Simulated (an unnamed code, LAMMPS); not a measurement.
**What do other settings change for liquid Zn23Cd15S38 at 1800 K (76 atoms)?**

Density of this cell: 4.35 g/cm³. The cell holds 76 atoms: 23 Zn, 15 Cd and 38 S. Cell: a = 11.895 Å, b = 11.895 Å, c = 11.895 Å, α = 90.0°, β = 90.0°, γ = 90.0°. 76 atoms (23 Zn, 15 Cd, 38 S) placed at random at 4.35 g/cm³, melted at 2500 K for 10 ps at fixed volume with the Stillinger-Weber II-VI potential (Zhou et al., Phys. Rev. B 88, 085309 (2013)). Snapshot at the end of a hold of 5 ps at 1800 K and fixed volume.

Geometry: as built.

Reference run: Kohn-Sham DFT, PBE, PAW (set soft_2), plane waves (unnamed code), cutoff 420 eV, Γ point, gaussian smearing of 0.025 eV.

- r.m.s. force component: 0.7105 eV/Å
- pressure: -0.6453 GPa
- spacing of highest filled and lowest empty level: 0.0598 eV
- SCF cycles: 14
- time: 49 s on 4 threads of Arm Neoverse V2, shared host

Variants, in no order:
A. cutoff 250 eV
B. scf.convergence.dr2_threshold = 1e-05
C. functional r2SCAN (500 eV)
D. functional PBEsol
E. support functions low

**Question.** Rank the variants by how far their forces lie from the reference's, least first.

B, E, A, D, C.

| variant | Δ force, r.m.s. (meV/Å) | share of r.m.s. force (%) |
| --- | --- | --- |
| B. scf.convergence.dr2_threshold = 1e-05 | 0.127 | 0.0178 |
| E. support functions low | 0.66 | 0.0929 |
| A. cutoff 250 eV | 35.5 | 4.99 |
| D. functional PBEsol | 60.3 | 8.48 |
| C. functional r2SCAN (500 eV) | 98.0 | 13.8 |

[Hosts, paths, dates, database ids (printed as entryN), source tags and the programs' standing remarks are cut or masked in the printed files.]
